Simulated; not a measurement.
## Charge state +2 of V_O (site 1) in ZrO2 (Pca2_1)

Aim: the structure, spin and electronic states of V_O (site 1) in ZrO2 (Pca2_1) with charge +2. The model is a cell of 144 host atoms with 1 O taken out.

Method: plane-wave PAW DFT, PBEsol and PBE0; relaxation and single points of a defect supercell at fixed charge in a uniform background.

## (1) The starting structure

The cell holds 143 atoms: 48 Zr and 95 O. Its edges and angles: a = 10.513 Å, b = 11.386 Å, c = 15.211 Å, α = 90.0°, β = 90.0°, γ = 62.5°. It derives from ZrO2 (space group Pca2_1). Nearest the centre at fractional (0.451, 0.465, 0.536): Zr28 at 2.03 Å, Zr26 at 2.15 Å, Zr102 at 2.15 Å, O104 at 2.53 Å, O108 at 2.72 Å, O36 at 2.72 Å, O110 at 2.81 Å, O41 at 2.82 Å. The cell carries charge +2.

Screening for the image-charge correction: ε∞ = (5.42, 5.73, 5.43), ε0 = (22.57, 28.82, 27.19), computed on the host (DFPT, PBEsol).

The cell's shortest repeat is 10.5 Å.

## (2) Relaxation, PBEsol

Each atom starts 0.05 Å or so off its site in a random direction. Forces are taken at the zone centre alone. The cell holds 2 electrons fewer than the neutral one, with a uniform background that keeps it neutral on the whole.

Input file qp2.relax/input.yaml:

```yaml
crystal:
  lattice:
    - [5.25657752, 0.0, 0.0]
    - [5.25657752, 10.10017554, 0.0]
    - [0.0, 0.0, 5.07048323]
  atoms:
    - { symbol: Zr, position: [0.164979, 0.866385, 0.747311] }
    - { symbol: Zr, position: [0.664979, 0.366385, 0.747311] }
    - { symbol: Zr, position: [0.39775, 0.133615, 0.747311] }
    - { symbol: Zr, position: [0.89775, 0.633615, 0.747311] }
    - { symbol: Zr, position: [0.335021, 0.633615, 0.247311] }
    - { symbol: Zr, position: [0.835021, 0.133615, 0.247311] }
    - { symbol: Zr, position: [0.10225, 0.366385, 0.247311] }
    - { symbol: Zr, position: [0.60225, 0.866385, 0.247311] }
    - { symbol: O, position: [0.001185, 0.230892, 0.500001] }
    - { symbol: O, position: [0.501185, 0.730892, 0.500001] }
    - { symbol: O, position: [0.402222, 0.964963, 0.608688] }
    - { symbol: O, position: [0.902222, 0.464963, 0.608688] }
    - { symbol: O, position: [0.332149, 0.535037, 0.608688] }
    - { symbol: O, position: [0.832149, 0.035037, 0.608688] }
    - { symbol: O, position: [0.462969, 0.269108, 0.500001] }
    - { symbol: O, position: [0.962969, 0.769108, 0.500001] }
    - { symbol: O, position: [0.167851, 0.964963, 0.108688] }
    - { symbol: O, position: [0.667851, 0.464963, 0.108688] }
    - { symbol: O, position: [0.498815, 0.269108, 1.0e-06] }
    - { symbol: O, position: [0.998815, 0.769108, 1.0e-06] }
    - { symbol: O, position: [0.097778, 0.535037, 0.108688] }
    - { symbol: O, position: [0.597778, 0.035037, 0.108688] }
    - { symbol: O, position: [0.037031, 0.230892, 1.0e-06] }
    - { symbol: O, position: [0.537031, 0.730892, 1.0e-06] }
  supercell: [2, 1, 3]
  defects: [{ vacancy: 35 }]
total_charge: 2
basis:
  ecutwfc: 420
  xc_grid: 2
hamiltonian:
  xc: pbesol
kpoints:
  mp_grid: { grid: [1, 1, 1] }
scf:
  occupations: { method: fixed }
  max_iter: 60
output:
  forces: true
  charged_corrections:
    epsilon: [5.42, 5.73, 5.43]
    static_epsilon: [22.57, 28.82, 27.19]
    defect_position: [0.449356, 0.46632, 0.53537]
relax:
  f_tol: 0.02
  max_steps: 60
  random_displacement: { amplitude: 0.05, seed: 8599 }
checkpoint:
  write: "../qp2.relax.run"
  compress: false
  write_wavefunctions: true
  write_every: 100000
```

The run is started by

```sh
dft run input.yaml --threads 32 --pin off --max-ram 131891MiB --backend cuda --events-out ev --progress --plain --runs-dir out
```

Numbers of over 12 decimals in the logs are rounded to 6 here.

The program printed:

```text
[... repeated set-up lines and file paths are left out, and long positions are rounded to six places ...]
Engine: dft, aarch64-unknown-linux-gnu
Pseudopotentials: kind: paw
Pseudopotential: Zr, paw, valence charge 12, recommended cutoff 420 eV (normal), Zr.paw
Pseudopotential: O, paw, valence charge 6, recommended cutoff 420 eV (normal), O.paw
Functional definition: PBEsol
  exchange = pbesol_x
  correlation = pbesol_c
[...]
Crystal: 143 atoms, lattice volume = 1615.223 Å³
Basis set: ecut = 420 eV, 31607 PW (Γ), exchange–correlation on 144×160×216 points (8 copies of the dense FFT grid, shifted against one another)
Bands: 715, of which v1, the nominal top of the filled ones, is band 572 counted from 1 (571 counted from 0)
Symmetry: 1 space group operations
k-points: 1
Non-local potential: Zr, projectors of the file, l = 0: 3, l = 1: 2, l = 2: 2, l = 3: 2
Non-local potential: O, projectors of the file, l = 0: 2, l = 1: 2, l = 2: 1
PAW form: soft (Blöchl's): semilocal exchange-correlation on the pseudo side does not see the compensation charge
PAW frozen core: Zr, regenerated for the run's functional, and the local potential with it (the file was generated under x = pbe(κ = 0.804, μ = 0.219515), c = pbe(β = 0.066725))
PAW frozen core: O, regenerated for the run's functional, and the local potential with it (the file was generated under x = pbe(κ = 0.804, μ = 0.219515), c = pbe(β = 0.066725))
PAW one-centre angular grid: Zr, 590 points (default); XC on 64 Gauss nodes
PAW one-centre angular grid: O, 110 points (default); XC on 64 Gauss nodes
Initial density: superposition of atomic densities (neutral atoms scaled as one to the charged cell's electrons: chi_scale 0, normalization atom), corrected by the library's trained network
Initial wavefunctions: pseudopotential atomic-orbital guess
[...]
Functional: x = pbesol(κ = 0.804, μ = 0.123457), c = pbesol(β = 0.046)
SCF iter   1: F=—  HF=-251735.420620 eV  |Δ(HF+E_count)|=         —  Δρ=1.58e-2  dr2=7.12e0  Hψ=2173
preconditioner: auto → Resta (q_TF=auto, 2.576 Å⁻¹)  ε∞=4.2  [insulator: Δε(μ)=2.352 eV  Ē_g=16.610 eV  n_scr=480 (ndim 8)  ℏωp=29.9 eV  f_vac=0.001  ε∞_Penn≈4.2]
SCF iter   2: F=—  HF=-251733.902157 eV  |Δ(HF+E_count)|=    1.52e0  Δρ=5.45e-3  dr2=1.20e0  Hψ=1054
[...]
SCF iter   9: F=-251733.595399 eV  HF=-251733.595399 eV  |Δ(HF+E_count)|=   1.82e-6  Δρ=5.69e-6  dr2=4.60e-7  Hψ=1814
SCF 1 converged in 9 iterations: F = -251733.595399 eV  dr2 = 4.60e-7
  greatest PAW one-centre occupation: 0.996 electrons in one spin orbital (limit 2), on the Zr atom at site 25 (counted from 0), in its partial waves of l = 0
relax step   1: F+E_penalty+E_count = -251733.59539937 eV  Δ(F+E_penalty+E_count) = +0.000e0 eV  max|allowed force component| = 3.166e0 eV/Å  Δτ_max = 0.0000 Å  (9 SCF iters, dr2 threshold 1.00e-5 eV, accepted)
[... the SCF cycles and remarks between the steps are left out from here to the last step ...]
relax step   2: F+E_penalty+E_count = -251737.19102189 eV  Δ(F+E_penalty+E_count) = -3.596e0 eV  max|allowed force component| = 7.542e-1 eV/Å  Δτ_max = 0.1948 Å  (6 SCF iters, dr2 threshold 1.00e-4 eV, accepted)
relax step   3: F+E_penalty+E_count = -251737.94144513 eV  Δ(F+E_penalty+E_count) = -7.504e-1 eV  max|allowed force component| = 2.327e-1 eV/Å  Δτ_max = 0.1514 Å  (7 SCF iters, dr2 threshold 3.56e-5 eV, accepted)
relax step   4: F+E_penalty+E_count = -251737.95117673 eV  Δ(F+E_penalty+E_count) = -9.732e-3 eV  max|allowed force component| = 6.854e-2 eV/Å  Δτ_max = 0.1137 Å  (7 SCF iters, dr2 threshold 3.39e-6 eV, accepted)
relax step   5: F+E_penalty+E_count = -251737.95845847 eV  Δ(F+E_penalty+E_count) = -7.282e-3 eV  max|allowed force component| = 1.302e-2 eV/Å  Δτ_max = 0.0754 Å  (7 SCF iters, dr2 threshold 4.07e-7 eV, accepted)
[...]
iter 1 solved again at ethr=1.95e-11 eV; its pass at ethr=3.10e-3 eV (dr2=2.23e-7 eV) is discarded
SCF iter   1: F=—  HF=-251737.959418 eV  |Δ(HF+E_count)|=         —  Δρ=3.79e-6  dr2=2.26e-7  Hψ=2309
[...]
SCF iter   2: F=—  HF=-251737.958458 eV  |Δ(HF+E_count)|=   9.59e-4  Δρ=2.08e-6  dr2=8.46e-8  Hψ=2425
SCF iter   3: F=-251737.958459 eV  HF=-251737.958459 eV  |Δ(HF+E_count)|=   4.11e-8  Δρ=1.24e-6  dr2=3.57e-8  Hψ=1816
SCF 6 converged in 3 iterations: F = -251737.958459 eV  dr2 = 3.57e-8
relax step   6: F+E_penalty+E_count = -251737.95845855 eV  Δ(F+E_penalty+E_count) = -7.229e-8 eV  max|allowed force component| = 1.301e-2 eV/Å  Δτ_max = 0.0000 Å  (3 SCF iters, accepted)
[...]
NSCF: frozen V_eff on 1 k-points
the band table was solved once a step of the walk had ended and its energy, with any forces and stress, was formed, with the checks that follow a solve (3210 applications of the Hamiltonian). They found nothing against the state; [...]
SCF converged after 3 iterations
Free energy (F): -251737.958459 eV
Harris-Foulkes:  -251737.958459 eV  (|F-HF|=2.34e-8)
Internal energy: -251737.958459 eV  (E = F + TS)
E sigma→0 (E₀):  -251737.958459 eV
Fermi energy:    11.165987 eV
--- Per-component energies (eV) ---
  E_band       = -3660.952907
  E_kinetic    = 32741.990537
  E_local      = -56958.131597  (includes V_loc(G=0)·N_el)
  E_nonlocal   = 8287.022712
  E_hartree    = 18815.193243
  E_xc         = -14716.243826
  E_vxc        = -18140.673239  (∫ρ·V_xc dr)
  E_paw        = -153615.935914  (= ΣΔE_a)
  E_vpaw       = -7221.780895  (= ΣTr[D̂ρ^β])
  E_aug_tail   = 0.235500  (compensation charges beyond the density's cutoff)
  E_ewald      = -86303.396046
  E_core_change = 11.306932  (= ΣΔE_core)
  E_smearing   = -0.000000  (= −TS)
  E_closure    = 0.000000  (closes the sum)
  E_deformation_potential = 42.306284  (in the stress; not in F)
  Σ components = -251737.958459   (vs F -251737.958459, Δ=0.00e0)
--- Forces (eV/Å), atoms counted from 1 ---
  atom   1  Zr     0.00430593     0.00117614    -0.00714030
  atom   2  Zr    -0.00028415    -0.00228030    -0.00606104
  [... 4 atoms left out ...]
  [... 137 more lines of this table ...]
  max |Σ_I F_I| component: 2.33e-5 eV/Å
--- Charged-cell corrections in eV (Makov–Payne, q = +2.000 e, ε = [22.570, 28.820, 27.190]) ---
  F (periodic)     = -251737.958459  (uncorrected; the corrections below are reported, never added to it)
  E_corr1          = +0.257161  (monopole, q²α_M/2ε̄L, of the cell on which ε is isotropic)
  F Makov-Payne    = -251737.701298  (F + E_corr1; no measured alignment; for a localised charge, not one spread in a band: unchecked)
  no potential alignment in this run, which stands beside a crystal: run the host's input off dft write-host-input, and read the two finished runs by dft place-levels (neither reads a slab, a wire or a sheet, whose cell leaves a vacuum)
--- Band table (eV) ---
  k-point 0: bands = ["-36.5018", "-36.3826", "-36.3480", "-36.3393", "-36.3309", "-36.3211", "-36.3111", "-36.3010", "-36.2873", [... rest cut ...]
--- Relaxed structure (6 steps of the walk, 6 accepted, 0 SCFs on fresh bases) ---
  F+E_penalty+E_count = -251737.95845855 eV   max|allowed force component| = 1.301e-2 eV/Å
  atoms:
    - { symbol: Zr, position: [0.083529, 0.864658, 0.248898] }
    - { symbol: Zr, position: [0.332074, 0.365468, 0.249450] }
    [... 4 atoms left out ...]
  [... 137 more lines of this table ...]
```

Wall time 5.6 s (1 × NVIDIA GB200 with 32 threads of Arm Neoverse V2, shared host); peak memory 1.9 GiB; 22 s of CPU time.

Relaxation path:

```tsv
step	energy less that of the first step (eV)	largest force component (eV/Å)
1	0.0000	3.1664
2	-3.5956	0.7542
3	-4.3460	0.2327
4	-4.3558	0.0685
5	-4.3631	0.0130
6	-4.3631	0.0130
```

The atoms that moved most (Å, from the sites as typed, ahead of the random displacement):

```tsv
atom	dx	dy	dz	length
O104	0.014	0.332	0.017	0.333
O65	0.119	0.104	-0.227	0.277
O108	-0.259	-0.081	-0.052	0.276
Zr28	0.104	0.212	0.117	0.264
Zr26	-0.195	-0.060	0.096	0.226
Zr102	0.075	-0.087	-0.170	0.205
O34	0.084	-0.123	0.037	0.153
O68	0.073	-0.072	-0.081	0.131
```

The largest force component ends at 0.0130 eV/Å, within the tolerance of 0.02 eV/Å. The energy fell by 4.36 eV, counted from the randomly displaced start.

The atoms nearest to the centre after the run:

```tsv
atom	distance (Å)
O104	2.213
Zr28	2.298
Zr102	2.355
Zr26	2.367
O108	2.451
O65	2.567
O36	2.657
O34	2.688
```

## (3) Levels and charges at this geometry

The energy is taken again at one point at (¼, ¼, ¼), on the same structure. This run also reports how far each state near the gap is spread.

The sampling is now one point at (¼, ¼, ¼).

Input file qp2.semi/input.yaml:

```yaml
crystal:
  checkpoint: "../qp2.relax.run"
  host: checkpoint
total_charge: 2
basis:
  ecutwfc: 420
  xc_grid: 2
hamiltonian:
  xc: pbesol
kpoints:
  mp_grid: { grid: [1, 1, 1], shift: [0.25, 0.25, 0.25] }
scf:
  occupations: { method: fixed }
  max_iter: 60
output:
  forces: true
  charged_corrections:
    epsilon: [5.42, 5.73, 5.43]
    static_epsilon: [22.57, 28.82, 27.19]
    defect_position: [0.449356, 0.46632, 0.53537]
  eigenvalues: true
  eigenstates: { localisation: true }
checkpoint:
  read: "../qp2.relax.run"
  write: "../qp2.semi.run"
  compress: false
  write_wavefunctions: false
  write_every: 100000
```

The program printed:

```text
[...]
crystal.checkpoint: the structure is that of <dir>, a `relax` run, at its step 6: its result, under pbesol at a charge of 2 e; 143 atoms read, 0 with a starting moment; crystal.structure_sha256 for this input is
[...]
device memory: the entry about to start is reckoned to put 8.2 GiB on a device that reports 182.5 GiB free
GPU FFT provider: cuFFT
GPU libraries: cuBLAS 13.8.1, cuFFT 12.4.0, cuSOLVER 12.3.2
GPU matrix products: emulated (plane waves: as basis.precision tells), large ones in fixed point in workspaces of 1.00 GiB
Crystal: 143 atoms, lattice volume = 1615.223 Å³
Basis set: ecut = 420 eV, 31607 PW (Γ), exchange–correlation on 144×160×216 points (8 copies of the dense FFT grid, shifted against one another)
Bands: 715, of which v1, the nominal top of the filled ones, is band 572 counted from 1 (571 counted from 0)
Symmetry: 1 space group operations
[...]
k-points: 1
[...]
GPU buffer pool allocated for 622080 grid points (all kernels)
GPU transforms: local potential and band sums: pruned to the plane-wave sphere, on 72×80×108
[...]
SCF iter   6: F=-251738.159909 eV  HF=-251738.159909 eV  |Δ(HF+E_count)|=   1.47e-7  Δρ=1.59e-6  dr2=5.67e-8  Hψ=3632
SCF 1 converged in 6 iterations: F = -251738.159909 eV  dr2 = 5.67e-8
[...]
SCF converged after 6 iterations
Free energy (F): -251738.159909 eV
[...]
Internal energy: -251738.159909 eV  (E = F + TS)
E sigma→0 (E₀):  -251738.159909 eV
Fermi energy:    11.067813 eV
[...]
--- Forces (eV/Å), atoms counted from 1 ---
  atom   1  Zr     0.00965989     0.00441000    -0.01588265
  atom   2  Zr     0.00952210    -0.00266059    -0.01761329
  [... 4 atoms left out ...]
  [... 137 more lines of this table ...]
  max |Σ_I F_I| component: 4.22e-5 eV/Å
[...]
F Makov-Payne    = n/a  (the rows are of the electrons' constant alone; dft place-levels tells what screens the charge)
[...]
--- Band table (eV) ---
[...]
```

The job ended after 4 s (1 × NVIDIA GB200 with 32 threads; peak memory 2 GiB; 26 s of CPU time).

In the SCF lines HF is the Harris–Foulkes energy and dr2 the Hartree energy of the density residual, in eV; the loop may stop once dr2 is under the threshold and the program's other checks hold. Hψ counts applications of the Hamiltonian.

Under PBEsol at one point at (¼, ¼, ¼) the largest force component on this structure is 0.03 eV/Å.

From eigenstates.tsv, first k-point; energies on the run's zero. The participation number counts the atoms that a state is spread over, of 143; bands count from 0.

```tsv
spin	band	energy (eV)	occupation	participation	largest share on	share
both	566	10.902	2.00	48.0	O41	0.06
both	567	10.917	2.00	46.6	O11	0.04
both	568	10.934	2.00	45.6	O59	0.05
both	569	10.954	2.00	57.0	O11	0.05
both	570	11.039	2.00	44.4	O92	0.05
both	571	11.068	2.00	49.2	O93	0.05
both	572	14.498	0.00	14.2	Zr28	0.16
both	573	15.007	0.00	51.1	Zr25	0.06
both	574	15.054	0.00	61.5	Zr96	0.06
both	575	15.092	0.00	64.7	Zr28	0.05
both	576	15.123	0.00	64.7	Zr28	0.05
```

Under PBEsol at one point at (¼, ¼, ¼), the highest filled state is spread over 49 of 143 atoms, and the lowest empty one, 3.43 eV above it, is spread over 14 of 143 atoms.

[end of part 1 of 2]

[Logs are printed without paths, hosts, clocks, repeated set-up lines and the standing remarks that a program may print on its own settings, such as how far it seeks lower states.]

[Hosts, paths, dates, database ids (printed as entryN), source tags and the programs' standing remarks are cut or masked in the printed files.]

[A defect's name tells the site on which it was built; relaxed atoms can leave that site.]

[For some hosts the program warned that the k-mesh of the response run may be too coarse for force constants and the static dielectric constant; such warnings are not shown here.]
